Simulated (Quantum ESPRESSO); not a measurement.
# BAs (F-43m): converging a phonon run

Wanted: convergence of the phonon frequencies of BAs (F-43m).

Program: Quantum ESPRESSO 7.5. Level of theory: DFT LDA, scalar-relativistic, plane waves, PseudoDojo norm-conserving pseudopotentials. Results are calculated unless marked as measured.

Experimental background.

“Thermal expansion coefficients of high thermal conducting BAs and BP materials” (2019, arxiv:1906.04101) reports for BAs, zinc blende, by single-crystal XRD (Mo K-alpha) (CVT-grown single crystal, 100 K): lattice constant a (cubic a at 100 K) 4.7741 ± 0.0015 Å.

For BAs, zinc blende (single crystal grown by chemical vapor transport, 300 K), “Basic Physical Properties of Cubic Boron Arsenide” (2019, arxiv:1911.11281) gives, by UV-visible absorption: band gap (indirect optical gap from absorption edge) 1.82 eV [room-temperature optical absorption edge, not a zero-temperature fundamental gap].

### 1. The starting structure

The structure is cubic, space group F-43m (No. 216). The conventional cell has a = 4.777 Å, b = 4.777 Å, c = 4.777 Å, α = 90.00°, β = 90.00°, γ = 90.00°. B has 4 As at 2.07 Å nearest. As has 4 B at 2.07 Å nearest. Farther neighbours are not listed.

### 2. A probe with smearing

A cheap run with smearing and empty bands tells whether the crystal has a gap, which decides between fixed occupations and smearing later on.

Contents of probe.in:

```
&control
   calculation = 'scf'
   prefix = 'x'
   outdir = './tmp'
   pseudo_dir = './pseudo'
   tprnfor = .true.
   tstress = .true.
   verbosity = 'high'
/
&system
   ibrav = 0
   nat = 2
   ntyp = 2
   ecutwfc = 88.0
   occupations = 'smearing'
   smearing = 'gaussian'
   degauss = 0.01
/
&electrons
   conv_thr = 1.0d-07
   mixing_beta = 0.7
   electron_maxstep = 100
/
ATOMIC_SPECIES
 B      10.8100  B.upf
 As     74.9216  As.upf
CELL_PARAMETERS angstrom
    -2.388500000    0.000000000    2.388500000
     0.000000000    2.388500000    2.388500000
    -2.388500000    2.388500000    0.000000000
ATOMIC_POSITIONS crystal
 B      0.000000000   0.000000000   0.000000000
 As     0.250000000   0.250000000   0.250000000
K_POINTS automatic
 6 6 6 0 0 0
```

Run with:

```console
$ OMP_NUM_THREADS=1 mpirun -n 4 pw.x -nk 4 -in probe.in > probe.out
```

Output:

```text
[banners, grids, parts of the stress and lines that vanish by symmetry left out]
Program PWSCF v.7.5
     Message from routine setup:
     using ibrav=0 with symmetry is DISCOURAGED, use correct ibrav instead
[...]
kinetic-energy cutoff     =      88.0000  Ry
     charge density cutoff     =     352.0000  Ry
     scf convergence threshold =      1.0E-07
[...]
Exchange-correlation= SLA  PW   NOGX NOGC
                           (   1   4   0   0   0   0   0)
[...]
24 Sym. Ops. (no inversion) found
[...]
(     0          1          0      )
                  (     0          0          1      )
[...]
(  0.0000000  1.0000000  0.0000000 )
                  ( -0.0000000 -0.0000000  1.0000000 )
[...]
(     1          0         -1      )
                  (     0          0         -1      )
[...]
(  0.0000000  1.0000000  0.0000000 )
[...]
(    -1          0          1      )
                  (    -1          0          0      )
[...]
( -0.0000000 -0.0000000  1.0000000 )
                  (  0.0000000 -1.0000000 -0.0000000 )
[...]
number of k points=    16  Gaussian smearing, width (Ry)=  0.0100
[...]
End of self-consistent calculation
[...]
the Fermi energy is    11.6827 ev
!    total energy              =    -217.86885807 Ry
[...]
convergence has been achieved in   6 iterations
[...]
atom    1 type  1   force =     0.00000000    0.00000000   -0.00000000
     atom    2 type  2   force =    -0.00000000   -0.00000000    0.00000000
[...]
Total force =     0.000000     Total SCF correction =     0.000000
[...]
total   stress  (Ry/bohr**3)                   (kbar)     P=      -39.29
[...]
XML data file, charge density, pseudopotentials, collected wavefunctions

   JOB DONE.
```

Elapsed: 2.6 s, on 4 MPI ranks of Arm Neoverse V1, shared host.

This step gave:

| Quantity | Value |
| --- | --- |
| volume per atom | 13.63 Å³ |
| pressure | -3.929 GPa |
| gap on the k-mesh | 1.239 eV |

A gap of 1.2 eV opens on this mesh, so the crystal is taken as an insulator; the start stands at -3.9 GPa.

### 3. Relaxing the cell and atoms

The relaxation runs at a cutoff a fifth above that of the response, since stress converges more slowly with the basis than frequencies do. Forces and stress are brought to rest with tight thresholds.

Contents of relax.in:

```
&control
   calculation = 'vc-relax'
   prefix = 'x'
   outdir = './tmp'
   pseudo_dir = './pseudo'
   tprnfor = .true.
   tstress = .true.
   forc_conv_thr = 2.0d-05
   etot_conv_thr = 1.0d-07
   nstep = 40
/
&system
   ibrav = 0
   nat = 2
   ntyp = 2
   ecutwfc = 106
   occupations = 'fixed'
   nbnd = 11
/
&electrons
   conv_thr = 1.0d-11
   mixing_beta = 0.7
   electron_maxstep = 100
/
&ions
/
&cell
   press_conv_thr = 0.2
/
ATOMIC_SPECIES
 B      10.8100  B.upf
 As     74.9216  As.upf
CELL_PARAMETERS angstrom
    -2.388500000    0.000000000    2.388500000
     0.000000000    2.388500000    2.388500000
    -2.388500000    2.388500000    0.000000000
ATOMIC_POSITIONS crystal
 B      0.000000000   0.000000000   0.000000000
 As     0.250000000   0.250000000   0.250000000
K_POINTS automatic
 10 10 10 0 0 0
```

Run with:

```console
$ OMP_NUM_THREADS=1 mpirun -n 4 pw.x -nk 4 -in relax.in > relax.out
```

Output:

```text
[banners, grids, parts of the stress and lines that vanish by symmetry left out]
[banner, memory and clock lines left out]
Program PWSCF v.7.5

[...]
kinetic-energy cutoff     =     106.0000  Ry
     charge density cutoff     =     424.0000  Ry
     scf convergence threshold =      1.0E-11
[...]
energy convergence thresh.=      1.0E-07
     force convergence thresh. =      2.0E-05
     press convergence thresh. =      2.0E-01
     Exchange-correlation= SLA  PW   NOGX NOGC
                           (   1   4   0   0   0   0   0)
[...]
24 Sym. Ops. (no inversion) found
[...]
number of k points=    47
[...]
End of self-consistent calculation
[...]
highest occupied, lowest unoccupied level (ev):    11.0596   12.1998
!    total energy              =    -217.87031148 Ry
[...]
convergence has been achieved in  11 iterations
[...]
atom    1 type  1   force =     0.00000000    0.00000000   -0.00000000
     atom    2 type  2   force =    -0.00000000   -0.00000000    0.00000000
     Total force =     0.000000     Total SCF correction =     0.000000
[...]
total   stress  (Ry/bohr**3)                   (kbar)     P=      -39.43
[...]
number of bfgs steps    =   0
[...]
CELL_PARAMETERS (angstrom)
[...]
ATOMIC_POSITIONS (crystal)
B               -0.0000000000       -0.0000000000        0.0000000000
As               0.2500000000        0.2500000000        0.2500000000
[...]
New effective cutoffs (rho, wfc):  429.63  107.43
[...]
End of self-consistent calculation
[...]
highest occupied, lowest unoccupied level (ev):    11.3871   12.5101
!    total energy              =    -217.87095897 Ry
[...]
convergence has been achieved in   6 iterations
[...]
atom    1 type  1   force =    -0.00000000    0.00000000   -0.00000000
     atom    2 type  2   force =    -0.00000000   -0.00000000    0.00000000
     Total force =     0.000000     Total SCF correction =     0.000000
[...]
total   stress  (Ry/bohr**3)                   (kbar)     P=      -11.97
[...]
number of bfgs steps    =   1
[...]
CELL_PARAMETERS (angstrom)
[...]
ATOMIC_POSITIONS (crystal)
B               -0.0000000000       -0.0000000000        0.0000000000
As               0.2500000000        0.2500000000        0.2500000000
[...]
New effective cutoffs (rho, wfc):  432.12  108.06
[...]
End of self-consistent calculation
[...]
highest occupied, lowest unoccupied level (ev):    11.5296   12.6451
!    total energy              =    -217.87101988 Ry
[...]
convergence has been achieved in   7 iterations
[...]
atom    1 type  1   force =    -0.00000000    0.00000000    0.00000000
     atom    2 type  2   force =     0.00000000    0.00000000    0.00000000
     Total force =     0.000000     Total SCF correction =     0.000000
[...]
total   stress  (Ry/bohr**3)                   (kbar)     P=        0.54
[...]
number of bfgs steps    =   2
[...]
CELL_PARAMETERS (angstrom)
[...]
ATOMIC_POSITIONS (crystal)
[...]
New effective cutoffs (rho, wfc):  432.02  108.03
[...]
End of self-consistent calculation
[...]
highest occupied, lowest unoccupied level (ev):    11.5234   12.6392
!    total energy              =    -217.87102000 Ry
[...]
convergence has been achieved in   6 iterations
[...]
atom    1 type  1   force =     0.00000000    0.00000000    0.00000000
     atom    2 type  2   force =    -0.00000000   -0.00000000   -0.00000000
     Total force =     0.000000     Total SCF correction =     0.000000
[...]
total   stress  (Ry/bohr**3)                   (kbar)     P=       -0.01
[...]
number of bfgs steps    =   3
[...]
small trust_radius: resetting bfgs history
[...]
CELL_PARAMETERS (angstrom)
[...]
ATOMIC_POSITIONS (crystal)
[...]
New effective cutoffs (rho, wfc):  432.02  108.03
[...]
End of self-consistent calculation
[...]
highest occupied, lowest unoccupied level (ev):    11.5235   12.6393
!    total energy              =    -217.87102000 Ry
[...]
convergence has been achieved in   3 iterations
[...]
atom    1 type  1   force =     0.00000000    0.00000000    0.00000000
     atom    2 type  2   force =     0.00000000    0.00000000   -0.00000000
     Total force =     0.000000     Total SCF correction =     0.000000
[...]
total   stress  (Ry/bohr**3)                   (kbar)     P=       -0.00
[...]
bfgs converged in   5 scf cycles and   4 bfgs steps
[...]
End of BFGS Geometry Optimization
     Final enthalpy           =    -217.8710199989 Ry
     File ./tmp/x.bfgs deleted, as requested
[...]
CELL_PARAMETERS (angstrom)
[...]
ATOMIC_POSITIONS (crystal)
B                0.0000000000       -0.0000000000        0.0000000000
As               0.2500000000        0.2500000000        0.2500000000
[...]
Final scf calculation at the relaxed structure.
[...]
kinetic-energy cutoff     =     106.0000  Ry
     charge density cutoff     =     424.0000  Ry
     scf convergence threshold =      1.0E-13
[...]
press convergence thresh. =      2.0E-01
     Exchange-correlation= SLA  PW   NOGX NOGC
                           (   1   4   0   0   0   0   0)
[...]
24 Sym. Ops. (no inversion) found
[...]
number of k points=    47
[...]
c_bands:  1 eigenvalues not converged
     c_bands:  1 eigenvalues not converged
     c_bands:  1 eigenvalues not converged
[...]
End of self-consistent calculation
[...]
highest occupied, lowest unoccupied level (ev):    11.5235   12.6393
!    total energy              =    -217.87101582 Ry
[...]
convergence has been achieved in  11 iterations
[...]
atom    1 type  1   force =     0.00000000    0.00000000    0.00000000
     atom    2 type  2   force =     0.00000000    0.00000000    0.00000000
     Total force =     0.000000     Total SCF correction =     0.000000
[...]
total   stress  (Ry/bohr**3)                   (kbar)     P=        0.01
[...]
XML data file, charge density, pseudopotentials, collected wavefunctions
```

Elapsed: 47 s, on 4 MPI ranks.

Step by step:

| step | energy less that of the first step (eV) | largest force (eV/Å) | pressure (GPa) | volume (Å³) |
| --- | --- | --- | --- | --- |
| 1 | 0.0000 | 0.0000 | -3.94 | 27.25 |
| 2 | -0.0088 | 0.0000 | -1.20 | 26.71 |
| 3 | -0.0096 | 0.0000 | 0.05 | 26.48 |
| 4 | -0.0096 | 0.0000 | 0.00 | 26.49 |
| 5 | -0.0096 | 0.0000 | 0.00 | 26.49 |
| 6 | -0.0096 | 0.0000 | 0.00 | 26.49 |

| conventional cell, symmetrised | before | after | change |
| --- | --- | --- | --- |
| a (Å) | 4.777 | 4.732 | -0.9 % |
| b (Å) | 4.777 | 4.732 | -0.9 % |
| c (Å) | 4.777 | 4.732 | -0.9 % |
| volume (Å³/atom) | 13.63 | 13.24 | -2.8 % |

The relaxed structure:

```cif
data_structure
_symmetry_space_group_name_H-M 'P 1'
_symmetry_Int_Tables_number 1
_cell_length_a 3.3460
_cell_length_b 3.3460
_cell_length_c 3.3460
_cell_angle_alpha 60.000
_cell_angle_beta 60.000
_cell_angle_gamma 60.000
_cell_volume 26.49
loop_
_atom_site_label
_atom_site_type_symbol
_atom_site_fract_x
_atom_site_fract_y
_atom_site_fract_z
_atom_site_occupancy
B1 B 0.00000 0.00000 0.00000 1
As2 As 0.25000 0.25000 0.25000 1
```

The last row of the table of steps is pw.x's closing run on a basis chosen anew for the final cell, so its energy can jump.

This step gave:

```yaml
volume_per_atom: 13.24 Å³
pressure: 0.001 GPa
gap_on_the_k_mesh: 1.116 eV
```

The volume changes by -2.8 % from the cell with which this run began.

### 4. Ground state

Perturbation theory inherits every error of the wavefunctions, so the threshold is set near the limit of the arithmetic. With a gap, occupations are fixed, which also allows the response to an electric field.

Contents of scf.in:

```
&control
   calculation = 'scf'
   prefix = 'x'
   outdir = './tmp'
   pseudo_dir = './pseudo'
   tprnfor = .true.
   tstress = .true.
/
&system
   ibrav = 0
   nat = 2
   ntyp = 2
   ecutwfc = 88.0
   occupations = 'fixed'
   nbnd = 11
/
&electrons
   conv_thr = 1.0d-12
   mixing_beta = 0.7
   electron_maxstep = 100
/
ATOMIC_SPECIES
 B      10.8100  B.upf
 As     74.9216  As.upf
CELL_PARAMETERS angstrom
    -2.365945728    0.000000000    2.365945728
     0.000000000    2.365945728    2.365945728
    -2.365945728    2.365945728    0.000000000
ATOMIC_POSITIONS crystal
 B      0.000000000   0.000000000   0.000000000
 As     0.250000000   0.250000000   0.250000000
K_POINTS automatic
 12 12 12 0 0 0
```

Run with:

```console
$ OMP_NUM_THREADS=1 mpirun -n 4 pw.x -nk 4 -in scf.in > scf.out
```

Output:

```text
[banners, grids, parts of the stress and lines that vanish by symmetry left out]
[banner, memory and clock lines left out]
Program PWSCF v.7.5

[...]
kinetic-energy cutoff     =      88.0000  Ry
     charge density cutoff     =     352.0000  Ry
     scf convergence threshold =      1.0E-12
[...]
Exchange-correlation= SLA  PW   NOGX NOGC
                           (   1   4   0   0   0   0   0)
[...]
24 Sym. Ops. (no inversion) found
[...]
number of k points=    72
[...]
End of self-consistent calculation
[...]
highest occupied, lowest unoccupied level (ev):    11.5235   12.6450
!    total energy              =    -217.87096783 Ry
[...]
convergence has been achieved in  11 iterations
[...]
atom    1 type  1   force =     0.00000000   -0.00000000    0.00000000
     atom    2 type  2   force =    -0.00000000   -0.00000000    0.00000000
     Total force =     0.000000     Total SCF correction =     0.000000
[...]
total   stress  (Ry/bohr**3)                   (kbar)     P=       -0.09
[...]
XML data file, charge density, pseudopotentials, collected wavefunctions
```

Wall time 11 s (4 MPI ranks).

Numbers from this step:

| Property | Result |
| --- | --- |
| pressure | -0.009 GPa |
| gap on the k-mesh | 1.121 eV |

The cell stands at -0.009 GPa, close enough for phonons.

(Continued in part 2 of 4.)

[Host names and launcher messages were left out of these logs when they were recorded.]

[Logs are printed without paths, hosts, clocks, repeated set-up lines and the standing remarks that a program may print on its own settings, such as how far it seeks lower states.]

[Hosts, paths, dates, database ids (printed as entryN), source tags and the programs' standing remarks are cut or masked in the printed files.]
